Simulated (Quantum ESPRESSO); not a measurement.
# Magnetic state of Mn3O4 (Hausmannite) from several starts

Aim: find out which collinear order of Mn3O4 (Hausmannite) costs least.

Program: Quantum ESPRESSO 7.5. Level of theory: PBE with U = 4 eV on Mn d (ortho-atomic projectors); plane waves with GBRV 1.5 PBE potentials, no spin-orbit coupling. Results are calculated unless marked as measured.

## 1. The structure

Symmetry: I4_1/amd, No. 141, tetragonal system. Conventional cell: a = 5.765 Å, b = 5.765 Å, c = 9.442 Å, α = 90.00°, β = 90.00°, γ = 90.00°. Mn has 4 O at 2.04 Å nearest. Nearest to Mn lie 6 O at 1.93 to 2.28 Å. Nearest to O lie 4 Mn at 1.93 to 2.28 Å. Farther neighbours and most contacts between anions are not listed.

As a file:

```cif
data_structure
_symmetry_space_group_name_H-M 'I4_1/amd:1'
_symmetry_Int_Tables_number 141
_cell_length_a 5.7650
_cell_length_b 5.7650
_cell_length_c 9.4420
_cell_angle_alpha 90.000
_cell_angle_beta 90.000
_cell_angle_gamma 90.000
_cell_volume 313.81
loop_
_atom_site_label
_atom_site_type_symbol
_atom_site_symmetry_multiplicity
_atom_site_Wyckoff_symbol
_atom_site_fract_x
_atom_site_fract_y
_atom_site_fract_z
_atom_site_occupancy
Mn1 Mn 4 a 0.00000 0.00000 0.00000 1
Mn2 Mn 8 d 0.50000 0.75000 0.12500 1
O1 O 16 h 0.00000 0.22220 0.38390 1
```

The cell comes from the Crystallography Open Database.

## 2. Start 1: ferro ++++++

The signs are those of the starting moments on the seeded atoms, the atoms that are given a moment.

pw.in

```
&CONTROL
  calculation = 'scf'
  prefix = 'pwscf'
  outdir = './tmp'
  pseudo_dir = './pseudo'
  disk_io = 'nowf'
  tprnfor = .true.
  tstress = .true.
/
&SYSTEM
  ibrav = 0
  celldm(1) = 8
  nat = 14
  ntyp = 2
  ecutwfc = 40
  ecutrho = 280
  nbnd = 101
  occupations = 'smearing'
  smearing = 'fd'
  degauss = 0.00367493
  nspin = 2
  starting_magnetization(1) = 0.3
  starting_magnetization(2) = 0
/
&ELECTRONS
  conv_thr = 2.8d-08
  electron_maxstep = 150
  mixing_beta = 0.3
/
ATOMIC_SPECIES
Mn     54.9380 mn_pbe_v1.5.uspp.F.UPF
O      15.9990 o_pbe_v1.2.uspp.F.UPF
CELL_PARAMETERS alat
  -0.6808919442792    0.6808919442792    1.1151746292948
   0.6808919442792   -0.6808919442792    1.1151746292948
   0.6808919442792    0.6808919442792   -1.1151746292948
ATOMIC_POSITIONS crystal
Mn      0.0000000000    0.0000000000    0.0000000000
Mn      0.7500000000    0.2500000000    0.5000000000
Mn      0.8750000000    0.6250000000    0.2500000000
Mn      0.3750000000    0.6250000000    0.2500000000
Mn      0.3750000000    0.6250000000    0.7500000000
Mn      0.3750000000    0.1250000000    0.7500000000
O       0.6061000000    0.3839000000    0.2222000000
O       0.1339000000    0.4117000000    0.2778000000
O       0.1617000000    0.3839000000    0.7778000000
O       0.1339000000    0.8561000000    0.7222000000
O       0.1439000000    0.8661000000    0.2778000000
O       0.6161000000    0.3939000000    0.7778000000
O       0.5883000000    0.8661000000    0.7222000000
O       0.6161000000    0.8383000000    0.2222000000
K_POINTS automatic
6 6 6 0 0 0
HUBBARD {ortho-atomic}
U Mn-3d 4.0000
```

Started as:

```
OMP_NUM_THREADS=1 mpirun -n 8 pw.x -nk 8 -in pw.in > pw.out
```

The program printed:

```text
Program PWSCF v.7.5 starts

     Message from routine setup:
     using ibrav=0 with symmetry is DISCOURAGED, use correct ibrav instead

     K-points division:     npool     =       8
     Subspace diagonalization in iterative solution of the eigenvalue problem:

     G-vector sticks info
     --------------------
     sticks:   dense  smooth     PW     G-vecs:    dense   smooth      PW
     Sum        3067    1741    569                83799    36087    6749

     Using Slab Decomposition

     bravais-lattice index     =            0
     lattice parameter (alat)  =       8.0000  a.u.
     unit-cell volume          =    1058.8373 (a.u.)^3
     number of atoms/cell      =           14
     number of atomic types    =            2
     number of electrons       =       138.00
     number of Kohn-Sham states=          101
     kinetic-energy cutoff     =      40.0000  Ry
     charge density cutoff     =     280.0000  Ry
     scf convergence threshold =      2.8E-08
     mixing beta               =       0.3000
     number of iterations used =            8  plain     mixing
     Exchange-correlation= SLA  PW   PBE  PBE
                           (   1   4   3   4   0   0   0)
     Hubbard projectors: ortho-atomic
     Hubbard parameters of DFT+U (Dudarev formulation) in eV:
     U(Mn-3d) =  4.0000

     Internal variables: lda_plus_u =T, lda_plus_u_kind = 0

     Internal variables: orbital_resolved =F, hub_pot_fix =F, apply_U = F

     celldm(1)=   8.000000  celldm(2)=   0.000000  celldm(3)=   0.000000
     celldm(4)=   0.000000  celldm(5)=   0.000000  celldm(6)=   0.000000

     crystal axes: (cart. coord. in units of alat)
               a(1) = (  -0.680892   0.680892   1.115175 )
               a(2) = (   0.680892  -0.680892   1.115175 )
               a(3) = (   0.680892   0.680892  -1.115175 )

     reciprocal axes: (cart. coord. in units 2 pi/alat)
               b(1) = (  0.000000  0.734331  0.448360 )
               b(2) = (  0.734331  0.000000  0.448360 )
               b(3) = (  0.734331  0.734331  0.000000 )

     PseudoPot. # 1 for Mn read from file:
     mn_pbe_v1.5.uspp.F.UPF
     Pseudo is Ultrasoft + core correction, Zval = 15.0
     Generated by new atomic code, or converted to UPF format
     Using radial grid of  859 points,  6 beta functions with:
                l(1) =   0
                l(2) =   0
                l(3) =   1
                l(4) =   1
                l(5) =   2
                l(6) =   2
     Q(r) pseudized with  8 coefficients,  rinner =    0.950   0.950   0.950
                                                       0.950   0.950

     PseudoPot. # 2 for O  read from file:
     o_pbe_v1.2.uspp.F.UPF
     Pseudo is Ultrasoft + core correction, Zval =  6.0
     Generated by new atomic code, or converted to UPF format
     Using radial grid of  737 points,  5 beta functions with:
                l(1) =   0
                l(2) =   0
                l(3) =   1
                l(4) =   1
                l(5) =   2
     Q(r) pseudized with  8 coefficients,  rinner =    0.900   0.900   0.900
                                                       0.900   0.900

     atomic species   valence    mass     pseudopotential
     Mn               15.00    54.93800     Mn( 1.00)
     O                 6.00    15.99900     O ( 1.00)

     Starting magnetic structure
     atomic species   magnetization
     Mn              0.300
     O               0.000

     16 Sym. Ops., with inversion, found ( 8 have fractional translation)

   Cartesian axes

     site n.     atom                  positions (alat units)
         1        Mn     tau(   1) = (   0.0000000   0.0000000   0.0000000  )
         2        Mn     tau(   2) = (   0.0000000   0.6808919   0.5575873  )
         3        Mn     tau(   3) = (  -0.0000000   0.3404460   1.3939683  )
         4        Mn     tau(   4) = (   0.3404460  -0.0000000   0.8363810  )
         5        Mn     tau(   5) = (   0.6808919   0.3404460   0.2787937  )
         6        Mn     tau(   6) = (   0.3404460   0.6808919  -0.2787937  )
         7        O      tau(   7) = (   0.0000000   0.3025884   0.8562311  )
         8        O      tau(   8) = (   0.3783036  -0.0000000   0.2986438  )
         9        O      tau(   9) = (   0.6808919   0.3783036  -0.2589435  )
        10        O      tau(  10) = (   0.9834803  -0.0000000   0.2986438  )
        11        O      tau(  11) = (   0.6808919  -0.3025884   0.8165309  )
        12        O      tau(  12) = (   0.3783036   0.6808919   0.2589435  )
        13        O      tau(  13) = (   0.6808919   0.3025884   0.8165309  )
        14        O      tau(  14) = (   0.3025884  -0.0000000   1.3741182  )

     number of k points=    30  Fermi-Dirac smearing, width (Ry)=  0.0037
                       cart. coord. in units 2pi/alat
        k(    1) = (   0.0000000   0.0000000   0.0000000), wk =   0.0046296
        k(    2) = (   0.1223885   0.1223885   0.0000000), wk =   0.0185185
        k(    3) = (   0.2447770   0.2447770   0.0000000), wk =   0.0185185
        k(    4) = (  -0.3671655  -0.3671655   0.0000000), wk =   0.0092593
        k(    5) = (   0.1223885   0.0000000   0.0747267), wk =   0.0370370
        [... 25 further k-points ...]

     Dense  grid:    83799 G-vectors     FFT dimensions: (  64,  64,  64)

     Smooth grid:    36087 G-vectors     FFT dimensions: (  48,  48,  48)

     Check: negative core charge=   -0.000048
     Generating pointlists ...
     new r_m :   0.1881 (alat units)  1.5045 (a.u.) for type    1
     new r_m :   0.1881 (alat units)  1.5045 (a.u.) for type    2

     Initial potential from superposition of free atoms

     starting charge     134.9995, renormalised to     138.0000

     STARTING HUBBARD OCCUPATIONS:

     =================== HUBBARD OCCUPATIONS ===================
     ------------------------ ATOM    1 ------------------------
     Tr[ns(  1)] (up, down, total) =   5.00000  0.00000  5.00000
     Atomic magnetic moment for atom   1 =   5.00000
     [... lines left out ...]
     ------------------------ ATOM    2 ------------------------
     Tr[ns(  2)] (up, down, total) =   5.00000  0.00000  5.00000
     Atomic magnetic moment for atom   2 =   5.00000
     [... lines left out ...]
     ------------------------ ATOM    3 ------------------------
     Tr[ns(  3)] (up, down, total) =   5.00000  0.00000  5.00000
     Atomic magnetic moment for atom   3 =   5.00000
     [... lines left out ...]
     ------------------------ ATOM    4 ------------------------
[...]
Atomic magnetic moment for atom   4 =   4.01874
     [... lines left out ...]
     ------------------------ ATOM    5 ------------------------
     Tr[ns(  5)] (up, down, total) =   4.25723  0.23848  4.49571
     Atomic magnetic moment for atom   5 =   4.01874
     [... lines left out ...]
     ------------------------ ATOM    6 ------------------------
     Tr[ns(  6)] (up, down, total) =   4.25723  0.23848  4.49571
     Atomic magnetic moment for atom   6 =   4.01874
     [... lines left out ...]
     Number of occupied Hubbard levels =   27.8690

     total energy              =   -1524.30595455 Ry
     estimated scf accuracy    <       6.19673537 Ry

     total magnetization       =    26.00 Bohr mag/cell
     absolute magnetization    =    26.45 Bohr mag/cell

     iteration #  2     ecut=    40.00 Ry     beta= 0.30
     Davidson diagonalization with overlap
     ethr =  4.49E-03,  avg # of iterations =  1.9

     total energy              =   -1525.44048837 Ry
     estimated scf accuracy    <       0.26518248 Ry

     total magnetization       =    26.00 Bohr mag/cell
     absolute magnetization    =    26.54 Bohr mag/cell

     iteration #  3     ecut=    40.00 Ry     beta= 0.30
     Davidson diagonalization with overlap
     ethr =  1.92E-04,  avg # of iterations =  4.2

     negative rho (up, down):  0.000E+00 1.072E-03

     total energy              =   -1525.49792147 Ry
     estimated scf accuracy    <       0.11101769 Ry

     total magnetization       =    26.00 Bohr mag/cell
     absolute magnetization    =    26.55 Bohr mag/cell

     [... further iterations left out ...]

     iteration # 10     ecut=    40.00 Ry     beta= 0.30
     Davidson diagonalization with overlap
     ethr =  2.58E-09,  avg # of iterations =  2.5

     negative rho (up, down):  0.000E+00 2.675E-03

     total energy              =   -1525.51605874 Ry
     estimated scf accuracy    <       0.00001990 Ry

     total magnetization       =    26.00 Bohr mag/cell
     absolute magnetization    =    26.56 Bohr mag/cell

     iteration # 11     ecut=    40.00 Ry     beta= 0.30
     Davidson diagonalization with overlap
     ethr =  2.58E-09,  avg # of iterations =  2.5

     negative rho (up, down):  0.000E+00 2.674E-03

     total energy              =   -1525.51606237 Ry
     estimated scf accuracy    <       0.00000010 Ry

     total magnetization       =    26.00 Bohr mag/cell
     absolute magnetization    =    26.56 Bohr mag/cell

     iteration # 12     ecut=    40.00 Ry     beta= 0.30
     Davidson diagonalization with overlap
     ethr =  7.39E-11,  avg # of iterations =  2.0

     negative rho (up, down):  0.000E+00 2.674E-03

     total energy              =   -1525.51606263 Ry
     estimated scf accuracy    <       0.00000004 Ry

     total magnetization       =    26.00 Bohr mag/cell
     absolute magnetization    =    26.56 Bohr mag/cell

     iteration # 13     ecut=    40.00 Ry     beta= 0.30
     Davidson diagonalization with overlap
     ethr =  3.04E-11,  avg # of iterations =  2.0

     negative rho (up, down):  0.000E+00 2.674E-03

     Magnetic moment per site  (integrated on atomic sphere of radius R)
     atom   1 (R=0.188)  charge= 11.9251  magn=  3.9163
     atom   2 (R=0.188)  charge= 11.9251  magn=  3.9163
     atom   3 (R=0.188)  charge= 11.8422  magn=  3.4325
     atom   4 (R=0.188)  charge= 11.8422  magn=  3.4325
     atom   5 (R=0.188)  charge= 11.8422  magn=  3.4325
     atom   6 (R=0.188)  charge= 11.8422  magn=  3.4325
     atom   7 (R=0.188)  charge=  5.3684  magn=  0.0194
     atom   8 (R=0.188)  charge=  5.3684  magn=  0.0194
     atom   9 (R=0.188)  charge=  5.3684  magn=  0.0194
     atom  10 (R=0.188)  charge=  5.3684  magn=  0.0194
     atom  11 (R=0.188)  charge=  5.3684  magn=  0.0194
     atom  12 (R=0.188)  charge=  5.3684  magn=  0.0194
     atom  13 (R=0.188)  charge=  5.3684  magn=  0.0194
     atom  14 (R=0.188)  charge=  5.3684  magn=  0.0194

     End of self-consistent calculation

     =================== HUBBARD OCCUPATIONS ===================
     ------------------------ ATOM    1 ------------------------
     Tr[ns(  1)] (up, down, total) =   4.92112  0.25806  5.17918
     Atomic magnetic moment for atom   1 =   4.66305
     [... lines left out ...]
     ------------------------ ATOM    2 ------------------------
     Tr[ns(  2)] (up, down, total) =   4.92112  0.25806  5.17918
     Atomic magnetic moment for atom   2 =   4.66305
     [... lines left out ...]
     ------------------------ ATOM    3 ------------------------
     Tr[ns(  3)] (up, down, total) =   4.50954  0.54482  5.05436
     Atomic magnetic moment for atom   3 =   3.96473
     [... lines left out ...]
     ------------------------ ATOM    4 ------------------------
     Tr[ns(  4)] (up, down, total) =   4.50954  0.54482  5.05436
     Atomic magnetic moment for atom   4 =   3.96473
     [... lines left out ...]
     ------------------------ ATOM    5 ------------------------
     Tr[ns(  5)] (up, down, total) =   4.50954  0.54482  5.05436
     Atomic magnetic moment for atom   5 =   3.96473
     [... lines left out ...]
     ------------------------ ATOM    6 ------------------------
     Tr[ns(  6)] (up, down, total) =   4.50954  0.54482  5.05436
     Atomic magnetic moment for atom   6 =   3.96473
     [... lines left out ...]
     Number of occupied Hubbard levels =   30.5758

     [... lines left out ...]
     the Fermi energy is    10.9699 ev

!    total energy              =   -1525.51606285 Ry
     estimated scf accuracy    <          5.3E-09 Ry
     smearing contrib. (-TS)   =      -0.00000188 Ry
     internal energy E=F+TS    =   -1525.51606097 Ry

     The total energy is F=E-TS. E is the sum of the following terms:
     one-electron contribution =    -813.37470900 Ry
     hartree contribution      =     471.74179818 Ry
     xc contribution           =    -219.03496376 Ry
     ewald contribution        =    -965.36995574 Ry
     Hubbard energy            =       0.52176935 Ry

     total magnetization       =    26.00 Bohr mag/cell
     absolute magnetization    =    26.56 Bohr mag/cell

     convergence has been achieved in  13 iterations

     negative rho (up, down):  0.000E+00 2.674E-03

     Forces acting on atoms (cartesian axes, Ry/au):

     atom    1 type  1   force =    -0.00000000   -0.00000000    0.00000000
     atom    2 type  1   force =     0.00000000    0.00000000   -0.00000000
     atom    3 type  1   force =    -0.00000000    0.00000000   -0.00000000
     atom    4 type  1   force =     0.00000000    0.00000000    0.00000000
     atom    5 type  1   force =    -0.00000000    0.00000000   -0.00000000
     atom    6 type  1   force =    -0.00000000   -0.00000000   -0.00000000
     atom    7 type  2   force =     0.00000000    0.01693419   -0.00046411
     atom    8 type  2   force =    -0.01693419   -0.00000000   -0.00046411
     atom    9 type  2   force =     0.00000000   -0.01693419   -0.00046411
     atom   10 type  2   force =     0.01693419   -0.00000000   -0.00046411
     atom   11 type  2   force =     0.00000000   -0.01693419    0.00046411
     atom   12 type  2   force =    -0.01693419    0.00000000    0.00046411
     atom   13 type  2   force =    -0.00000000    0.01693419    0.00046411
     atom   14 type  2   force =     0.01693419   -0.00000000    0.00046411

     Total force =     0.047915     Total SCF correction =     0.000061

     Computing stress (Cartesian axis) and pressure

     negative rho (up, down):  0.000E+00 2.674E-03
          total   stress  (Ry/bohr**3)                   (kbar)     P=      112.83
   0.00085804  -0.00000000  -0.00000000          126.22       -0.00       -0.00
   0.00000000   0.00085804  -0.00000000            0.00      126.22       -0.00
   0.00000000  -0.00000000   0.00058497            0.00       -0.00       86.05

=------------------------------------------------------------------------------=
   JOB DONE.
=------------------------------------------------------------------------------=
```

Run time: 4.5 min. Hardware: 8 MPI ranks of Intel Xeon at 2.70GHz, shared host; peak memory 2.1 GiB.

Spin moment in the atom's sphere by atom:

| atom | spin moment in the atom's sphere (μB) |
| --- | --- |
| Mn1 | 3.92 |
| Mn2 | 3.92 |
| Mn3 | 3.43 |
| Mn4 | 3.43 |
| Mn5 | 3.43 |
| Mn6 | 3.43 |
| O7 | 0.02 |
| O8 | 0.02 |
| O9 | 0.02 |
| O10 | 0.02 |
| O11 | 0.02 |
| O12 | 0.02 |
| O13 | 0.02 |
| O14 | 0.02 |

This step gave:

```
smearing term TS       : 2.56e-5 eV
pressure               : 11.28 GPa
magnetization          : 26 μB
absolute magnetization : 26.56 μB
final state            : ferromagnetic
```

(Continued in part 2 of 3.)

[Logs and program files are shortened in this print: banners, set-up blocks, solver, clock and traceback lines can be left out without a mark of their own.]

[Logs are printed without paths, hosts, clocks, repeated set-up lines and the standing remarks that a program may print on its own settings, such as how far it seeks lower states.]

[Hosts, paths, dates, database ids (printed as entryN), source tags and the programs' standing remarks are cut or masked in the printed files.]

[Where a cell is said to come from a database of computed structures, the database is the Materials Project.]
